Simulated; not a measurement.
**Quasiparticle gap of Be5Pt (F-43m)**

Aim: the quasiparticle gap of Be5Pt (F-43m), starting from LDA.

Main program and level: unnamed code; LDA, then G0W0 on it, plane waves, PAW.

**What was measured.**

- Gap 30 meV: upper bound on transport gap from Arrhenius analysis of resistivity; Arrhenius fit of electrical resistivity in diamond anvil cell; bulk crystal (arc-melted polycrystal, slightly Be-rich with Be inclusions) (“Remarkable low-energy properties of the pseudogapped semimetal Be5Pt”, 2020, arxiv:2005.08327).

## 1. The starting structure

The structure is cubic, space group F-43m (No. 216). Conventional cell: a = 5.963 Å, b = 5.963 Å, c = 5.963 Å, α = 90.00°, β = 90.00°, γ = 90.00°. Nearest to Be lie 12 Be at 2.47 Å and 4 Pt at 2.58 Å. Nearest to Be lie 9 Be at 2.10 to 2.47 Å and 3 Pt at 2.47 Å. Nearest to Pt lie 16 Be at 2.47 to 2.58 Å. Farther neighbours are not listed.

The cell and positions are those that the Materials Project relaxed with its own functionals (PBE, PBE+U or r2SCAN), kept fixed. Spin-orbit coupling is left out unless a step names it.

The logs state that the PAW files were generated under PBE.

## 2. Bands along the symmetry lines

Levels along a band path and on the mesh show where this functional puts the band edges.

This step: DFT, LDA, plane waves, PAW; PAW set soft_1.

Input file input.yaml:

```yaml
crystal:
  lattice:
    - [0.0, 2.98130207, 2.98130207]
    - [2.98130207, 0.0, 2.98130207]
    - [2.98130207, 2.98130207, 0.0]
  atoms:
    - { symbol: Be, position: [0.25, 0.25, 0.25] }
    - { symbol: Be, position: [0.62426262, 0.62426262, 0.12721213] }
    - { symbol: Be, position: [0.62426262, 0.12721213, 0.62426262] }
    - { symbol: Be, position: [0.12721213, 0.62426262, 0.62426262] }
    - { symbol: Be, position: [0.62426262, 0.62426262, 0.62426262] }
    - { symbol: Pt, position: [0.0, 0.0, 0.0] }
kpoints:
  mp_grid: { grid: [6, 6, 6] }
  band_path:
    path:
      - [[0.0, 0.0, 0.0], [-0.5, -0.5, 0.0], [-0.375, -0.375, 0.25]]
      - [[-0.375, 0.0, 0.375], [0.0, 0.0, 0.0], [0.0, 0.0, 0.5], [-0.5, -0.25, 0.25], [-0.5, -0.5, 0.0]]
    npoints: 10
hamiltonian:
  xc: lda
  pseudopotentials: { kind: paw, paw: { folder: soft_1 }, xc_functional: pbe }
scf:
  occupations: { method: fermi_dirac, width: 0.02 }
  n_extra_bands: 6
output:
  eigenvalues: true
  write_density: true
  write_potential: true
  elf: true
  volumetric_format: npy
```

Command:

```
$ dft run input.yaml --threads 4 --pin off --max-ram 138240MiB --backend cuda --events-out ev --progress --plain --runs-dir out --devices 1 --max-vram 26GiB
```

Numbers of over 12 decimals in the logs are rounded to 6 here.

The log of the run:

```text
scf.n_extra_bands = 6 over 14 filled bands (N_el = 28.0): the run solves 20 bands
GPUs: using 1 of 1 available (devices: 1).
Engine: dft, x86_64-unknown-linux-gnu
Pseudopotentials: kind: paw
Pseudopotential: Be, paw, valence charge 2, recommended cutoff 420 eV (normal), soft_1/Be.paw
Pseudopotential: Pt, paw, valence charge 18, recommended cutoff 420 eV (normal), soft_1/Pt.paw
Functional definition: SPW92
  exchange = slater_x
  correlation = pw_c
device memory: the entry about to start is reckoned to put 0.8 GiB on a device that reports 73.3 GiB free (of which the cap on the GPU budget leaves the run 26.0 GiB)
GPU FFT provider: cuFFT
GPU libraries: cuBLAS 13.8.2, cuFFT 12.4.0, cuSOLVER 12.3.4
Crystal: 6 atoms, lattice volume = 52.997 Å³
Basis set: ecut = 420 eV, 1037 PW (Γ)
Bands: 20, of which v1, the nominal top of the filled ones, is band 14 counted from 1 (13 counted from 0)
Symmetry: 24 space group operations
Space group: F-43m (ITA 216), of the structure as read, at distance tolerance 3.8e-5 Å
k-points: 16 of 216 (time reversal used)
Non-local potential: Be, projectors of the file, l = 0: 2, l = 1: 2, l = 2: 1
Non-local potential: Pt, projectors of the file, l = 0: 3, l = 1: 2, l = 2: 2, l = 3: 1
PAW form: soft (Blöchl's): semilocal exchange-correlation on the pseudo side does not see the compensation charge
PAW frozen core: Be, regenerated for the run's functional, and the local potential with it (the file was generated under x = pbe(κ = 0.804, μ = 0.219515), c = pbe(β = 0.066725))
PAW frozen core: Pt, regenerated for the run's functional, and the local potential with it (the file was generated under x = pbe(κ = 0.804, μ = 0.219515), c = pbe(β = 0.066725))
PAW one-centre angular grid: Be, 110 points (default); XC on 64 Gauss nodes
PAW one-centre angular grid: Pt, 590 points (default); XC on 64 Gauss nodes
Initial density: superposition of atomic densities (chi_scale 0.1, normalization cell, long waves kept (reshape's long-wave potential 0.00 eV rms))
Initial wavefunctions: pseudopotential atomic-orbital guess
GPU buffer pool allocated for 27000 grid points (all kernels)
GPU transforms: local potential and band sums: pruned to the plane-wave sphere, on 30×30×30
Functional: x = slater, c = lda
SCF iter   1: F=—  HF=-12697.505772 eV  |F-HF|=—  |Δ(HF+E_count)|=         —  Δρ=1.98e-1  dr2=3.91e1  ethr=3.10e-3  ⟨swp⟩=5.8  Hψ=1638  notcnv=0
preconditioner: auto → none  [insulator: Δε(μ)=1.271 eV  Ē_g=9.076 eV  σ=0.020 eV  W_gap=1.00  n_scr=14 (ndim 8)  ℏωp=22.8 eV  f_vac=0.000  D(μ)=0.00/eV (n_scr^D=0)  ε∞_Penn≈7.3]
SCF iter   2: F=—  HF=-12690.925595 eV  |F-HF|=—  |Δ(HF+E_count)|=    6.58e0  Δρ=5.63e-2  dr2=2.91e0  ethr=3.10e-3  ⟨swp⟩=3.0  Hψ=783  notcnv=0  defer=32
SCF iter   3: F=—  HF=-12690.343206 eV  |F-HF|=—  |Δ(HF+E_count)|=   5.82e-1  Δρ=1.08e-2  dr2=7.78e-2  ethr=3.10e-3  ⟨swp⟩=3.1  Hψ=617  notcnv=0  defer=16
SCF iter   4: F=—  HF=-12690.322885 eV  |F-HF|=—  |Δ(HF+E_count)|=   2.03e-2  Δρ=7.58e-4  dr2=3.09e-4  ethr=2.78e-4  ⟨swp⟩=2.7  Hψ=672  notcnv=0  defer=16
SCF iter   5: F=—  HF=-12690.322848 eV  |F-HF|=—  |Δ(HF+E_count)|=   3.78e-5  Δρ=2.91e-4  dr2=3.07e-5  ethr=1.10e-6  ⟨swp⟩=2.1  Hψ=485  notcnv=0  defer=16
SCF iter   6: F=—  HF=-12690.322835 eV  |F-HF|=—  |Δ(HF+E_count)|=   1.23e-5  Δρ=5.63e-5  dr2=3.24e-6  ethr=1.10e-7  ⟨swp⟩=2.0  Hψ=459  notcnv=0  defer=16
SCF iter   7: F=—  HF=-12690.322834 eV  |F-HF|=—  |Δ(HF+E_count)|=   8.65e-7  Δρ=1.21e-5  dr2=1.41e-7  ethr=1.16e-8  ⟨swp⟩=2.2  Hψ=428  notcnv=0  defer=16
SCF iter   8: F=-12690.322834 eV  HF=-12690.322834 eV  |F-HF|=4.40e-9  |Δ(HF+E_count)|=   3.70e-8  Δρ=2.31e-6  dr2=5.21e-9  ethr=3.57e-10  ⟨swp⟩=7.1  Hψ=982  notcnv=0
SCF 1 converged in 8 iterations: F = -12690.322834 eV  dr2 = 5.21e-9
  greatest PAW one-centre occupation: 1.000 electrons in one spin orbital (limit 2), on the Pt atom at site 5 (counted from 0), in its partial waves of l = 0
device memory: the entry about to start is reckoned to put 1.2 GiB on a device that reports 72.4 GiB free (of which the cap on the GPU budget leaves the run 26.0 GiB)
NSCF: frozen V_eff on 62 k-points, pencils in batches of 32, up to order 88
SCF converged after 8 iterations
Free energy (F): -12690.322834 eV
Harris-Foulkes:  -12690.322834 eV  (|F-HF|=4.40e-9)
Internal energy: -12690.322802 eV  (E = F + TS)
E sigma→0 (E₀):  -12690.322818 eV
Entropy (-TS):   -0.000032 eV (-0.005 meV/atom)
Fermi energy:    12.725607 eV
--- Per-component energies (eV) ---
  E_band       = -268.657385
  E_kinetic    = 703.493947
  E_local      = -2466.539015  (includes V_loc(G=0)·N_el)
  E_nonlocal   = 228.431588
  E_hartree    = 987.901885
  E_xc         = -334.699756
  E_vxc        = -378.371585  (∫ρ·V_xc dr)
  E_paw        = -9478.881470  (= ΣΔE_a)
  E_vpaw       = -331.480919  (= ΣTr[D̂ρ^β])
  E_aug_tail   = 0.001103  (compensation charges beyond the density's cutoff)
  E_ewald      = -2330.646427
  E_core_change = 0.615344  (= ΣΔE_core)
  E_smearing   = -0.000032  (= −TS)
  E_closure    = -0.000000  (closes the sum)
  Σ components = -12690.322834   (vs F -12690.322834, Δ=0.00e0)
--- Band table (eV; the first three rows and the last of 16) ---
  k-point 0: bands = [... 10 lower, 8.6704, 12.3769, 12.3769, 12.3769, 15.2678, 15.9028, 15.9028, 15.9028, ... 2 higher]
  k-point 1: bands = [... 10 lower, 8.6655, 11.0277, 12.1856, 12.1856, 15.3437, 15.3437, 15.5212, 16.8569, ... 2 higher]
  k-point 2: bands = [... 10 lower, 8.2008, 9.8430, 11.4150, 11.4150, 15.0856, 15.0856, 15.7683, 17.7580, ... 2 higher]
  k-point 15: bands = [... 10 lower, 8.4114, 8.4828, 9.4268, 11.5994, 12.8734, 16.7444, 16.8297, 18.9643, ... 2 higher]
```

It took 3.3 s on 1 × NVIDIA H100 80GB HBM3 (shared by 3 runs) with 4 threads of AMD EPYC 7R13 (Zen 3), shared host; peak memory 0.89 GiB.

The column dr2 measures how far the density is from self-consistency, as an energy; F and HF (Harris–Foulkes) agree once it is small.

This step gave:

```
filled bands         : 14
gap                  : 0.1729 eV
valence top at       : k = (-0.150, 0.000, 0.150)
conduction bottom at : X
least direct gap     : 0.7741 eV
```

Over mesh and path the gap is 0.173 eV, from k = (-0.150, 0.000, 0.150) to k = (-0.500, -0.500, 0.000). The least direct gap found is 0.774 eV, at k = (-0.500, -0.250, 0.250).

The electronic bands at the labelled points (eV, zero at the top of the highest nominally filled band):

```csv
point,band 11,band 12,band 13,band 14,band 15,band 16,band 17,band 18
Γ,-4.02,-0.31,-0.31,-0.31,2.58,3.21,3.21,3.21
halfway,-3.39,-2.15,-2.14,-2.14,0.72,4.97,4.97,5.06
X,-4.39,-4.18,-4.18,-2.02,0.17,5.07,6.00,6.00
halfway,-4.27,-3.89,-3.76,-1.82,0.22,4.57,5.29,6.34
U,-4.02,-3.76,-3.05,-1.70,0.72,3.74,4.46,6.47
jump to K,-4.02,-3.76,-3.05,-1.70,0.72,3.74,4.46,6.47
halfway,-3.99,-2.80,-2.17,-0.33,1.47,2.73,3.69,5.27
Γ,-4.02,-0.31,-0.31,-0.31,2.58,3.21,3.21,3.21
halfway,-4.16,-2.44,-0.83,-0.83,2.44,2.44,2.92,4.77
L,-4.61,-3.01,-1.84,-1.84,2.45,2.45,3.32,5.24
halfway,-4.44,-2.92,-2.70,-1.90,1.83,2.85,4.08,5.28
W,-4.28,-4.17,-3.18,-0.59,0.18,3.39,3.96,6.29
halfway,-4.30,-4.21,-3.40,-1.48,0.18,4.36,4.67,6.25
X,-4.39,-4.18,-4.18,-2.02,0.17,5.07,6.00,6.00
```

ELF in the ac plane of a cell with a along [110], b along [-110] and c along [001] of the cube at fractional y = 0.000, with atoms of Be and Pt within 0.2 Å of it. It is the smooth field of the valence electrons, not physical close to the nuclei.

Values, 9 rows by 16 columns, each cell a mean:
```
0.55 0.43 0.40 0.44 0.42 0.44 0.38 0.53 0.55 0.43 0.40 0.44 0.42 0.44 0.38 0.53
0.38 0.39 0.48 0.21 0.13 0.43 0.43 0.37 0.38 0.39 0.48 0.21 0.13 0.43 0.43 0.37
0.54 0.47 0.36 0.08 0.04 0.27 0.45 0.52 0.54 0.47 0.36 0.08 0.04 0.27 0.45 0.52
0.74 0.58 0.42 0.37 0.36 0.40 0.52 0.70 0.74 0.58 0.42 0.37 0.36 0.40 0.52 0.70
0.84 0.52 0.25 0.39 0.43 0.27 0.38 0.79 0.84 0.52 0.25 0.39 0.43 0.27 0.38 0.79
0.62 0.11 0.03 0.39 0.51 0.09 0.03 0.48 0.62 0.11 0.03 0.39 0.51 0.09 0.03 0.48
0.50 0.39 0.39 0.62 0.66 0.46 0.35 0.48 0.50 0.39 0.39 0.62 0.66 0.46 0.35 0.48
0.40 0.38 0.53 0.63 0.63 0.59 0.41 0.39 0.40 0.38 0.53 0.63 0.63 0.59 0.41 0.39
0.58 0.45 0.38 0.50 0.49 0.44 0.39 0.56 0.58 0.45 0.38 0.50 0.49 0.44 0.39 0.56
```
Columns run along a (8.4 Å), rows up along c (6.0 Å), edges of the conventional cell, whose origin can differ from the input's. Atoms in or near the plane, at fractional coordinates: Be at (0.75, 0.75), Be at (0.25, 0.75), Be at (0.88, 0.38), Be at (0.38, 0.38), Be at (0.62, 0.38), Be at (0.12, 0.38), Pt at (0.50, 0.00), Pt at (0.00, 0.00).

Electrostatic potential energy in the ac plane of a cell with a along [110], b along [-110] and c along [001] of the cube at fractional y = 0.000, with atoms of Be and Pt within 0.2 Å of it. With pseudopotentials it is smooth inside the atoms' cores, unlike the true potential.

Ten even steps from '0' (-54 eV) to '9' (13 eV), each cell a mean:
```
005999999720005999999720
248999899962248999899962
789986579998789986579998
999974358999999974358999
999974468999999974468999
999997789999999997789999
999999999999999999999999
999999999999999999999999
986579986579986579986579
974358974358974358974358
974468974468974468974468
997789997789997789997789
999999999999999999999999
579999999986579999999986
026999999840026999999840
004999999710004999999710
```
Columns run along a (8.4 Å; values clipped at the 3rd and 97th percentile), rows up along c (6.0 Å), edges of the conventional cell, whose origin can differ from the input's. Atoms in or near the plane, at fractional coordinates: Be at (0.75, 0.75), Be at (0.25, 0.75), Be at (0.88, 0.38), Be at (0.38, 0.38), Be at (0.62, 0.38), Be at (0.12, 0.38), Pt at (0.50, 0.00), Pt at (0.00, 0.00).

(Part 1 of 3 ends here.)

[Paths, hosts, dates, memory and timing lines, banners, echoed tables and standing remarks are left out of the program output.]

[Logs are printed without paths, hosts, clocks, repeated set-up lines and the standing remarks that a program may print on its own settings, such as how far it seeks lower states.]

[Runs of the session that timed out or met a known fault of the program may be left out.]

[Cells called generated may have been cut or substituted from an entry of the Crystallography Open Database or the Materials Project.]

[Hosts, paths, dates, database ids (printed as entryN), source tags and the programs' standing remarks are cut or masked in the printed files.]

[Where an RPA ε∞ is given, it is that of the G0W0 mesh and is not shown converged in it. Names of k-points follow the symmetry that the program found, which can be lower than the space group named. Band edges on a path are those of the sampled points; other points can move an edge, and change direct to indirect where valleys lie close.]

[Hybrid gaps are those of their k-mesh and are not shown converged in it.]
